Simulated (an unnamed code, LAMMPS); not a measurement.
# Molecular dynamics of a frame of liquid (K,Li)Br from 1100 K, run at 300 K (100 atoms)

Aim: follow a frame of liquid (K,Li)Br from 1100 K, run at 300 K (100 atoms) for a short time with forces from DFT, then look at structure and electrons in the last frame.

Calculated with the unnamed code; Kohn-Sham DFT, PBE, PAW (set soft_2), plane waves.

## Step 1: The structure

The cell holds 100 atoms: 38 K, 12 Li and 50 Br. Cell: a = 16.294 Å, b = 16.294 Å, c = 16.294 Å, α = 90.0°, β = 90.0°, γ = 90.0°. 100 atoms (38 K, 12 Li, 50 Br) placed at random at 2.14 g/cm³, melted at 1800 K for 10 ps at fixed volume with the Lennard-Jones and Coulomb ion parameters for SPC/E (Joung and Cheatham, J. Phys. Chem. B 112, 9020 (2008)), full charges. Snapshot at the end of a hold of 20 ps at 1100 K and fixed volume.

Limits known from the start: The starting topology of bonds comes from the classical model, and needn't be the one that DFT or experiment would give. The cell was made at 1100 K but the dynamics is set to 300 K: the trajectory isn't one at 1100 K. The ion parameters were fitted for water, not for melts, so the starting structure of this cell may lie well off the real melt's. The Brillouin zone is sampled at Γ only, in a cell whose shortest periodic width is 16 Å.

## Step 2: The classical run that made the cell

A classical potential supplies the starting structure, since it reaches far longer times than DFT.

This step: classical MD, Lennard-Jones and Coulomb ion parameters for SPC/E (Joung and Cheatham, J. Phys. Chem. B 112, 9020 (2008)), full charges (LAMMPS 22 Jul 2025 - Update 4).

in.lmp

```
# melt-quench of K38Li12Br50
units metal
atom_style charge
boundary p p p
region box block 0 16.2936 0 16.2936 0 16.2936
create_box 3 box
mass 1 39.0983   # K
mass 2 6.9400   # Li
mass 3 79.9040   # Br
create_atoms 1 random 38 740306 NULL overlap 2.2 maxtry 2000
create_atoms 2 random 12 740313 NULL overlap 2.2 maxtry 2000
create_atoms 3 random 50 740320 NULL overlap 2.2 maxtry 2000
pair_style lj/cut/coul/long 9.0
pair_modify mix arithmetic tail yes
pair_coeff 1 1 0.018634 2.8384   # K
pair_coeff 2 2 0.014602 1.4094   # Li
pair_coeff 3 3 0.001169 4.9017   # Br
set type 1 charge 1
set type 2 charge 1
set type 3 charge -1
kspace_style pppm 1.0e-4
neigh_modify delay 0 every 1 check yes
thermo_style custom step time temp pe press density
thermo_modify norm yes
timestep 0.002
thermo 100
min_style cg
minimize 1e-4 1e-4 200 2000
reset_timestep 0
velocity all create 1800 740307 mom yes dist gaussian
fix lim all nve/limit 0.05
fix lan all langevin 1800 1800 0.2 740308 zero yes
thermo 500
run 1000 post no
# [... 10 lines left out ...]
compute msd all msd com yes
thermo 2500
fix md all nvt temp 1100 1100 0.2
run 10000 post no
print "== T1100: mean square displacement over the hold $(c_msd[4]:%.2f) A^2"
unfix md
uncompute msd
write_dump all custom T1100.dump id type xs ys zs modify sort id
```

Command:

```console
lmp -in in.lmp -log none -nocite
```

Numbers of over 12 decimals in the logs are rounded to 6 here.

Log:

```text
LAMMPS (22 Jul 2025 - Update 4)
Created orthogonal box = (0 0 0) to (16.2936 16.2936 16.2936)
Created 38 atoms
Created 12 atoms
Created 50 atoms
PPPM initialization ...
  G vector (1/distance) = 0.31581933
  grid = 12 12 12
  estimated relative force accuracy = 4.4414995e-05
   Step          Time           Temp          PotEng         Press         Density
         0   0              0              4.4398555      870187.93      2.1360029
       100   0.2            0             -3.5643925     -3046.3989      2.1360029
       150   0.3            0             -3.6065184     -4181.6643      2.1360029
Minimization stats:
  Stopping criterion = energy tolerance
  Energy initial, next-to-last, final =
      4.43985549855448  -3.60620550060906  -3.60651844998209
  Force two-norm initial, final = 806.82677 0.52450588
  Iterations, force evaluations = 150 183
   Step          Time           Temp          PotEng         Press         Density
         0   0              1800          -3.6065184      1506.0829      2.1360029
       500   1              1407.4524     -3.4212678      11775.58       2.1360029
      1000   2              1811.6271     -3.4058276      6801.5702      2.1360029
   Step          Time           Temp          PotEng         Press         Density
      1000   2              1811.6271     -3.4058276      6801.5702      2.1360029
      1666   3.332          1732.1387     -3.3678814      14021.586      2.1360029
      2499   4.998          2074.7986     -3.374056       12819.989      2.1360029
      3332   6.664          1855.2682     -3.3820303      12111.689      2.1360029
      4165   8.33           1702.4672     -3.3555543      12063.725      2.1360029
      4998   9.996          1487.0699     -3.3722752      9321.2847      2.1360029
[... 2 lines left out ...]
   Step          Time           Temp          PotEng         Press         Density
[... 5 lines left out ...]
   Step          Time           Temp          PotEng         Press         Density
[... 2 lines left out ...]
     12500   25             1199.1855     -3.4667908      8131.948       2.1360029
     15000   30             1135.607      -3.4550026     -1569.2825      2.1360029
     17500   35             1276.3846     -3.4531512      6326.8317      2.1360029
     18500   37             1058.9408     -3.4869703      1443.1879      2.1360029
== T1100: mean square displacement over the hold 43.15 A^2
```

## Step 3: Dynamics started at 300 K

A Langevin thermostat couples each atom to a heat bath, at the price of damped dynamics. The time step is 1.0 fs.

input.yaml

```yaml
crystal:
  lattice:
    - [16.2936, 0.0, 0.0]
    - [0.0, 16.2936, 0.0]
    - [0.0, 0.0, 16.2936]
  atoms:
    - { symbol: K, position: [0.337, 0.80597, 0.20806] }
    - { symbol: K, position: [0.58483, 0.19967, 0.07453] }
    - { symbol: K, position: [0.63775, 0.02885, 0.85048] }
    - { symbol: K, position: [0.30169, 0.96043, 0.44062] }
    - { symbol: K, position: [0.64974, 0.86728, 0.07808] }
    - { symbol: K, position: [0.81268, 0.29433, 0.57913] }
    - { symbol: K, position: [0.057, 0.27998, 0.33413] }
    - { symbol: K, position: [0.97819, 0.07033, 0.5034] }
    - { symbol: K, position: [0.14927, 0.74903, 0.5371] }
    - { symbol: K, position: [0.80486, 0.41226, 0.0812] }
    - { symbol: K, position: [0.20418, 0.4516, 0.65033] }
    - { symbol: K, position: [0.33691, 0.84638, 0.7381] }
    - { symbol: K, position: [0.78704, 0.58596, 0.81158] }
    - { symbol: K, position: [0.9765, 0.79434, 0.33479] }
    - { symbol: K, position: [0.53095, 0.51322, 0.62742] }
    - { symbol: K, position: [0.91323, 0.18415, 0.86671] }
    - { symbol: K, position: [0.937, 0.90264, 0.74529] }
    - { symbol: K, position: [0.87718, 0.95729, 0.02533] }
    - { symbol: K, position: [0.77725, 0.79186, 0.55857] }
    - { symbol: K, position: [0.04647, 0.46196, 0.78286] }
    - { symbol: K, position: [0.34224, 0.36626, 0.17935] }
    - { symbol: K, position: [0.10924, 0.0065, 0.21862] }
    - { symbol: K, position: [0.40364, 0.10886, 0.282] }
    - { symbol: K, position: [0.32716, 0.11069, 0.98285] }
    - { symbol: K, position: [0.27434, 0.33643, 0.90792] }
    - { symbol: K, position: [0.97273, 0.55081, 0.26829] }
    - { symbol: K, position: [0.73687, 0.98207, 0.27965] }
    - { symbol: K, position: [0.57528, 0.21518, 0.4215] }
    - { symbol: K, position: [0.57114, 0.32905, 0.80198] }
    - { symbol: K, position: [0.3921, 0.5562, 0.85835] }
    - { symbol: K, position: [0.79685, 0.19945, 0.32727] }
    - { symbol: K, position: [0.55768, 0.54145, 0.0441] }
    - { symbol: K, position: [0.75963, 0.7034, 0.24627] }
    - { symbol: K, position: [0.58358, 0.9405, 0.47527] }
    - { symbol: K, position: [0.38018, 0.11237, 0.69746] }
    - { symbol: K, position: [0.30241, 0.51395, 0.351] }
    - { symbol: K, position: [0.59077, 0.7558, 0.77388] }
    - { symbol: K, position: [0.11576, 0.59034, 0.06247] }
    - { symbol: Li, position: [0.04861, 0.33241, 0.08584] }
    - { symbol: Li, position: [0.25882, 0.17669, 0.47575] }
    - { symbol: Li, position: [0.78923, 0.49917, 0.44565] }
    - { symbol: Li, position: [0.15548, 0.13217, 0.73522] }
    - { symbol: Li, position: [0.01428, 0.51852, 0.5165] }
    - { symbol: Li, position: [0.16571, 0.92724, 0.9232] }
    - { symbol: Li, position: [0.72375, 0.07116, 0.63182] }
    - { symbol: Li, position: [0.59328, 0.51755, 0.39733] }
    - { symbol: Li, position: [0.87789, 0.7333, 0.99695] }
    - { symbol: Li, position: [0.48562, 0.7036, 0.55634] }
    - { symbol: Li, position: [0.402, 0.85732, 0.98929] }
    - { symbol: Li, position: [0.09916, 0.67425, 0.81495] }
    - { symbol: Br, position: [0.10597, 0.615, 0.65637] }
    - { symbol: Br, position: [0.72831, 0.1102, 0.49022] }
    - { symbol: Br, position: [0.19709, 0.33788, 0.46983] }
    - { symbol: Br, position: [0.46231, 0.92281, 0.30423] }
    - { symbol: Br, position: [0.49795, 0.89305, 0.85498] }
    - { symbol: Br, position: [0.65397, 0.53063, 0.24209] }
    - { symbol: Br, position: [0.2572, 0.86156, 0.03582] }
    - { symbol: Br, position: [0.44806, 0.58935, 0.44969] }
    - { symbol: Br, position: [0.59069, 0.56601, 0.82231] }
    - { symbol: Br, position: [0.92393, 0.30961, 0.18797] }
    - { symbol: Br, position: [0.41157, 0.8486, 0.572] }
    - { symbol: Br, position: [0.02083, 0.01494, 0.91639] }
    - { symbol: Br, position: [0.66479, 0.1975, 0.70093] }
    - { symbol: Br, position: [0.91794, 0.04464, 0.31535] }
    - { symbol: Br, position: [0.17019, 0.06455, 0.5814] }
    - { symbol: Br, position: [0.41931, 0.11743, 0.48567] }
    - { symbol: Br, position: [0.91684, 0.46533, 0.62286] }
    - { symbol: Br, position: [0.62326, 0.14609, 0.25801] }
    - { symbol: Br, position: [0.45019, 0.31626, 0.33353] }
    - { symbol: Br, position: [0.16292, 0.27966, 0.76722] }
    - { symbol: Br, position: [0.19162, 0.53274, 0.8886] }
    - { symbol: Br, position: [0.95365, 0.66026, 0.85824] }
    - { symbol: Br, position: [0.44206, 0.7135, 0.04202] }
    - { symbol: Br, position: [0.45331, 0.99974, 0.093] }
    - { symbol: Br, position: [0.86766, 0.37305, 0.40946] }
    - { symbol: Br, position: [0.15795, 0.45855, 0.17586] }
    - { symbol: Br, position: [0.1834, 0.83118, 0.33389] }
    - { symbol: Br, position: [0.43204, 0.39736, 0.00635] }
    [... 16 atom lines left out ...]
    - { symbol: Br, position: [0.39451, 0.3849, 0.73068] }
    - { symbol: Br, position: [0.47839, 0.17094, 0.87545] }
    - { symbol: Br, position: [0.6653, 0.43709, 0.50046] }
    - { symbol: Br, position: [0.81098, 0.5831, 0.0435] }
    - { symbol: Br, position: [0.82486, 0.85185, 0.15768] }
    - { symbol: Br, position: [0.731, 0.92767, 0.6847] }
kpoints:
  mp_grid: { grid: [1, 1, 1] }
hamiltonian:
  xc: pbe
scf:
  occupations: { method: fermi_dirac, width: 0.025 }
output:
  forces: true
  stress: true
md:
  timestep: 1.0
  n_steps: 42
  ensemble: nvt_langevin
  temperature: 300
  initial_velocities: maxwell_boltzmann
  seed: 9389
```

Command:

```console
dft run input.yaml --threads 4 --pin off --max-ram 8192MiB --backend cpu --events-out ev --progress --plain --runs-dir out
```

Log:

```text
Warning: md: disabling space-group detection — thermal motion breaks the input geometry's symmetry, so no spatial operation reduces the k-mesh or symmetrises the density; time reversal is kept, so that k and −k are solved as one point where they differ and the mesh holds both, and exact exchange and, on two spinor components, a DFT+U term hold to it where the run has them: [...]
Warning: output.stress: scf.convergence.dr2_threshold = 1e-7 eV (the SCF's general default) is looser than the 1e-8 eV advised for a printed stress (1e-10 eV for each atom of the cell: 100). What an SCF threshold leaves in a stress goes as its square root, and in the free energy as the threshold itself, and one threshold admits the most on a small cell: [...]
Engine: dft, aarch64-unknown-linux-gnu
Pseudopotentials: kind: paw
Pseudopotential: K, paw, valence charge 9, recommended cutoff 420 eV (normal), K.paw
Pseudopotential: Li, paw, valence charge 3, recommended cutoff 420 eV (normal), Li.paw
Pseudopotential: Br, paw, valence charge 7, recommended cutoff 420 eV (normal), Br.paw
[... 5 lines on functional and potentials left out ...]
Crystal: 100 atoms, lattice volume = 4325.648 Å³
Basis set: ecut = 420 eV, 84727 PW (Γ), exchange–correlation on 240×240×240 points (8 copies of the dense FFT grid, shifted against one another)
Bands: 464, of which v1, the nominal top of the filled ones, is band 364 counted from 1 (363 counted from 0)
Symmetry: 1 space group operations
k-points: 1
[... 7 lines on functional and potentials left out ...]
Initial density: superposition of atomic densities (neutral atoms: chi_scale 0, normalization atom), corrected by the library's trained network
Initial wavefunctions: pseudopotential atomic-orbital guess
Functional: x = pbe(κ = 0.804, μ = 0.219515), c = pbe(β = 0.066725)
SCF iter   1: F=—  HF=-200206.673510 eV  |F-HF|=—  |Δ(HF+E_count)|=         —  Δρ=6.49e-4  dr2=7.41e-2  ethr=1.77e-3  ⟨swp⟩=6.0  Hψ=2011  notcnv=0  defer=81
preconditioner: auto → Resta (q_TF=auto, 2.027 Å⁻¹)  ε∞=2.2  [insulator: Δε(μ)=2.737 eV  Ē_g=12.856 eV  σ=0.025 eV  W_gap=1.00  n_scr=618 (ndim 8)  ℏωp=14.1 eV  f_vac=0.217  D(μ)=0.00/eV (n_scr^D=0)  ε∞_Penn≈2.2]
SCF iter   2: F=—  HF=-200206.664230 eV  |F-HF|=—  |Δ(HF+E_count)|=   9.28e-3  Δρ=2.97e-4  dr2=1.27e-2  ethr=1.02e-5  ⟨swp⟩=2.0  Hψ=691  notcnv=0  defer=93
SCF iter   3: F=—  HF=-200206.663666 eV  |F-HF|=—  |Δ(HF+E_count)|=   5.64e-4  Δρ=1.08e-4  dr2=1.52e-3  ethr=1.75e-6  ⟨swp⟩=2.0  Hψ=528  notcnv=0  defer=93
SCF iter   4: F=—  HF=-200206.664033 eV  |F-HF|=—  |Δ(HF+E_count)|=   3.67e-4  Δρ=3.27e-5  dr2=8.40e-5  ethr=2.09e-7  ⟨swp⟩=2.0  Hψ=668  notcnv=0  defer=93
SCF iter   5: F=—  HF=-200206.664244 eV  |F-HF|=—  |Δ(HF+E_count)|=   2.10e-4  Δρ=9.01e-6  dr2=6.43e-6  ethr=1.15e-8  ⟨swp⟩=2.0  Hψ=775  notcnv=0  defer=93
SCF iter   6: F=—  HF=-200206.664250 eV  |F-HF|=—  |Δ(HF+E_count)|=   6.59e-6  Δρ=2.17e-6  dr2=2.78e-7  ethr=8.83e-10  ⟨swp⟩=2.0  Hψ=685  notcnv=0  defer=93
SCF iter   7: F=-200206.664250 eV  HF=-200206.664250 eV  |F-HF|=7.65e-9  |Δ(HF+E_count)|=   2.98e-7  Δρ=7.01e-7  dr2=3.57e-8  ethr=1.37e-11  ⟨swp⟩=4.0  Hψ=1407  notcnv=0
SCF 1 converged in 7 iterations: F = -200206.664250 eV  dr2 = 3.57e-8
[... from here on, the SCF cycles and remarks between the steps are left out, and one step in 2 is shown ...]
md step     0: t =     0.00 fs  T =   297.0 K  F+E_penalty+E_count = -200206.66425041 eV  E_kin = 3.839022 eV  P_inst = -0.1895 GPa  (7 SCF iters)
md step     1: t =     1.00 fs  T =   299.3 K  F+E_penalty+E_count = -200206.68048778 eV  E_kin = 3.868269 eV  P_inst = -0.1891 GPa  (5 SCF iters)
md step     3: t =     3.00 fs  T =   303.3 K  F+E_penalty+E_count = -200206.72073760 eV  E_kin = 3.919981 eV  P_inst = -0.1894 GPa  (6 SCF iters)
md step     5: t =     5.00 fs  T =   303.8 K  F+E_penalty+E_count = -200206.77177264 eV  E_kin = 3.926842 eV  P_inst = -0.1913 GPa  (4 SCF iters)
md step     7: t =     7.00 fs  T =   312.3 K  F+E_penalty+E_count = -200206.82899722 eV  E_kin = 4.036704 eV  P_inst = -0.1901 GPa  (4 SCF iters)
md step     9: t =     9.00 fs  T =   319.3 K  F+E_penalty+E_count = -200206.88977944 eV  E_kin = 4.126829 eV  P_inst = -0.1895 GPa  (4 SCF iters)
md step    11: t =    11.00 fs  T =   322.3 K  F+E_penalty+E_count = -200206.95401929 eV  E_kin = 4.166639 eV  P_inst = -0.1905 GPa  (4 SCF iters)
md step    13: t =    13.00 fs  T =   320.4 K  F+E_penalty+E_count = -200207.01672605 eV  E_kin = 4.141202 eV  P_inst = -0.1931 GPa  (4 SCF iters)
md step    15: t =    15.00 fs  T =   322.8 K  F+E_penalty+E_count = -200207.07495474 eV  E_kin = 4.172445 eV  P_inst = -0.1935 GPa  (4 SCF iters)
md step    17: t =    17.00 fs  T =   329.1 K  F+E_penalty+E_count = -200207.13630166 eV  E_kin = 4.253945 eV  P_inst = -0.1921 GPa  (4 SCF iters)
md step    19: t =    19.00 fs  T =   326.0 K  F+E_penalty+E_count = -200207.19847342 eV  E_kin = 4.214269 eV  P_inst = -0.1941 GPa  (4 SCF iters)
md step    21: t =    21.00 fs  T =   335.9 K  F+E_penalty+E_count = -200207.25627312 eV  E_kin = 4.341981 eV  P_inst = -0.1914 GPa  (4 SCF iters)
md step    23: t =    23.00 fs  T =   338.2 K  F+E_penalty+E_count = -200207.31247112 eV  E_kin = 4.371088 eV  P_inst = -0.1911 GPa  (4 SCF iters)
md step    25: t =    25.00 fs  T =   341.3 K  F+E_penalty+E_count = -200207.36650370 eV  E_kin = 4.411813 eV  P_inst = -0.1901 GPa  (4 SCF iters)
[...]
md step    35: t =    35.00 fs  T =   360.9 K  F+E_penalty+E_count = -200207.63449018 eV  E_kin = 4.664713 eV  P_inst = -0.1882 GPa  (4 SCF iters)
md step    37: t =    37.00 fs  T =   361.5 K  F+E_penalty+E_count = -200207.67763844 eV  E_kin = 4.672514 eV  P_inst = -0.1892 GPa  (4 SCF iters)
md step    39: t =    39.00 fs  T =   361.6 K  F+E_penalty+E_count = -200207.72047559 eV  E_kin = 4.673991 eV  P_inst = -0.1902 GPa  (4 SCF iters)
md step    41: t =    41.00 fs  T =   361.0 K  F+E_penalty+E_count = -200207.76300684 eV  E_kin = 4.666213 eV  P_inst = -0.1908 GPa  (4 SCF iters)
md step    42: t =    42.00 fs  T =   361.0 K  F+E_penalty+E_count = -200207.78290459 eV  E_kin = 4.666858 eV  P_inst = -0.1909 GPa  (5 SCF iters)
SCF converged after 5 iterations
Free energy (F): -200207.782905 eV
Harris-Foulkes:  -200207.782905 eV  (|F-HF|=6.52e-8)
Internal energy: -200207.782905 eV  (E = F + TS)
E sigma→0 (E₀):  -200207.782905 eV
Fermi energy:    1.806019 eV
--- Per-component energies (eV) ---
  E_band       = -7647.957263
  E_kinetic    = 16583.446604
  E_local      = -45457.687679  (includes V_loc(G=0)·N_el)
  E_nonlocal   = 3588.189303
  E_hartree    = 15547.256633
  E_xc         = -18509.746201
  E_vxc        = -11631.966759  (∫ρ·V_xc dr)
  E_paw        = -142289.110766  (= ΣΔE_a)
  E_vpaw       = -1824.453511  (= ΣTr[D̂ρ^β])
  E_aug_tail   = 0.000038  (compensation charges beyond the density's cutoff)
  E_ewald      = -29670.130837
  E_smearing   = -0.000000  (= −TS)
  E_closure    = 0.000000  (closes the sum)
  Σ components = -200207.782905   (vs F -200207.782905, Δ=0.00e0)
--- Forces (eV/Å), atoms counted from 1 ---
  atom   1  K      0.17626470     0.08740834    -0.25393037
  atom   2  K     -0.08052233    -0.25309216    -0.01048813
  atom   3  K      0.00983272     0.03931753    -0.01816429
  atom   4  K      0.06923051     0.22521942    -0.12476229
  atom   5  K     -0.15872242     0.03264540    -0.20442823
  atom   6  K     -0.04214547    -0.18141335     0.19376838
  atom   7  K      0.18707298     0.06769776     0.11123471
  atom   8  K     -0.03583972    -0.26793405     0.14075853
  atom   9  K     -0.26679620    -0.12610481    -0.02591759
  atom  10  K      0.28755738    -0.21916369     0.32133915
  atom  11  K      0.36555926    -0.23180446    -0.33644848
  atom  12  K     -0.08154239     0.03551670     0.37208723
  atom  13  K      0.03669607     0.07412603     0.14742401
  atom  14  K     -0.15965165     0.04092672     0.09040982
[...]
atom  99  Br    -0.28192062     0.36365317     0.13552031
  atom 100  Br    -0.10182244     0.31077361     0.16948727
  max |Σ_I F_I| component: 8.29e-5 eV/Å
--- Stress (GPa, compression-positive) ---
       -0.400188       0.118471      -0.038346
        0.118471      -0.249535      -0.025183
       -0.038346      -0.025183      -0.268721
  P = ⅓ Tr σ = -0.3061 GPa (-3.061 kbar)
--- MD trajectory: 42 steps, t = 0.0 → 42.0 fs ---
  final state: T = 361.0 K   F+E_penalty+E_count = -200207.78290459 eV   E_kin = 4.666858 eV
```

Run time: 26 min. Hardware: 4 threads of Arm Neoverse V1, shared host; peak memory 5.7 GiB.

The program notes that the SCF threshold is loose for the stress and it switched symmetry off.

The trajectory, sampled:

| time (fs) | T (K) | potential (meV/atom) |
| --- | --- | --- |
| 0.0 | 297 | 0.0 |
| 3.0 | 303 | -0.6 |
| 6.0 | 303 | -1.4 |
| 8.0 | 316 | -1.9 |
| 11.0 | 322 | -2.9 |
| 14.0 | 318 | -3.8 |
| 17.0 | 329 | -4.7 |
| 20.0 | 342 | -5.6 |
| 22.0 | 336 | -6.2 |
| 25.0 | 341 | -7.0 |
| 28.0 | 344 | -7.9 |
| 31.0 | 359 | -8.7 |
| 34.0 | 360 | -9.5 |
| 36.0 | 364 | -9.9 |
| 39.0 | 362 | -10.6 |
| 42.0 | 361 | -11.2 |

Mean square displacement from the first frame to the last: K 0.036 Å², Li 0.16 Å², Br 0.014 Å².

(Part 1 of 2 ends here.)

[Logs are printed without paths, hosts, clocks, repeated set-up lines and the standing remarks that a program may print on its own settings, such as how far it seeks lower states.]

[Hosts, paths, dates, database ids (printed as entryN), source tags and the programs' standing remarks are cut or masked in the printed files.]
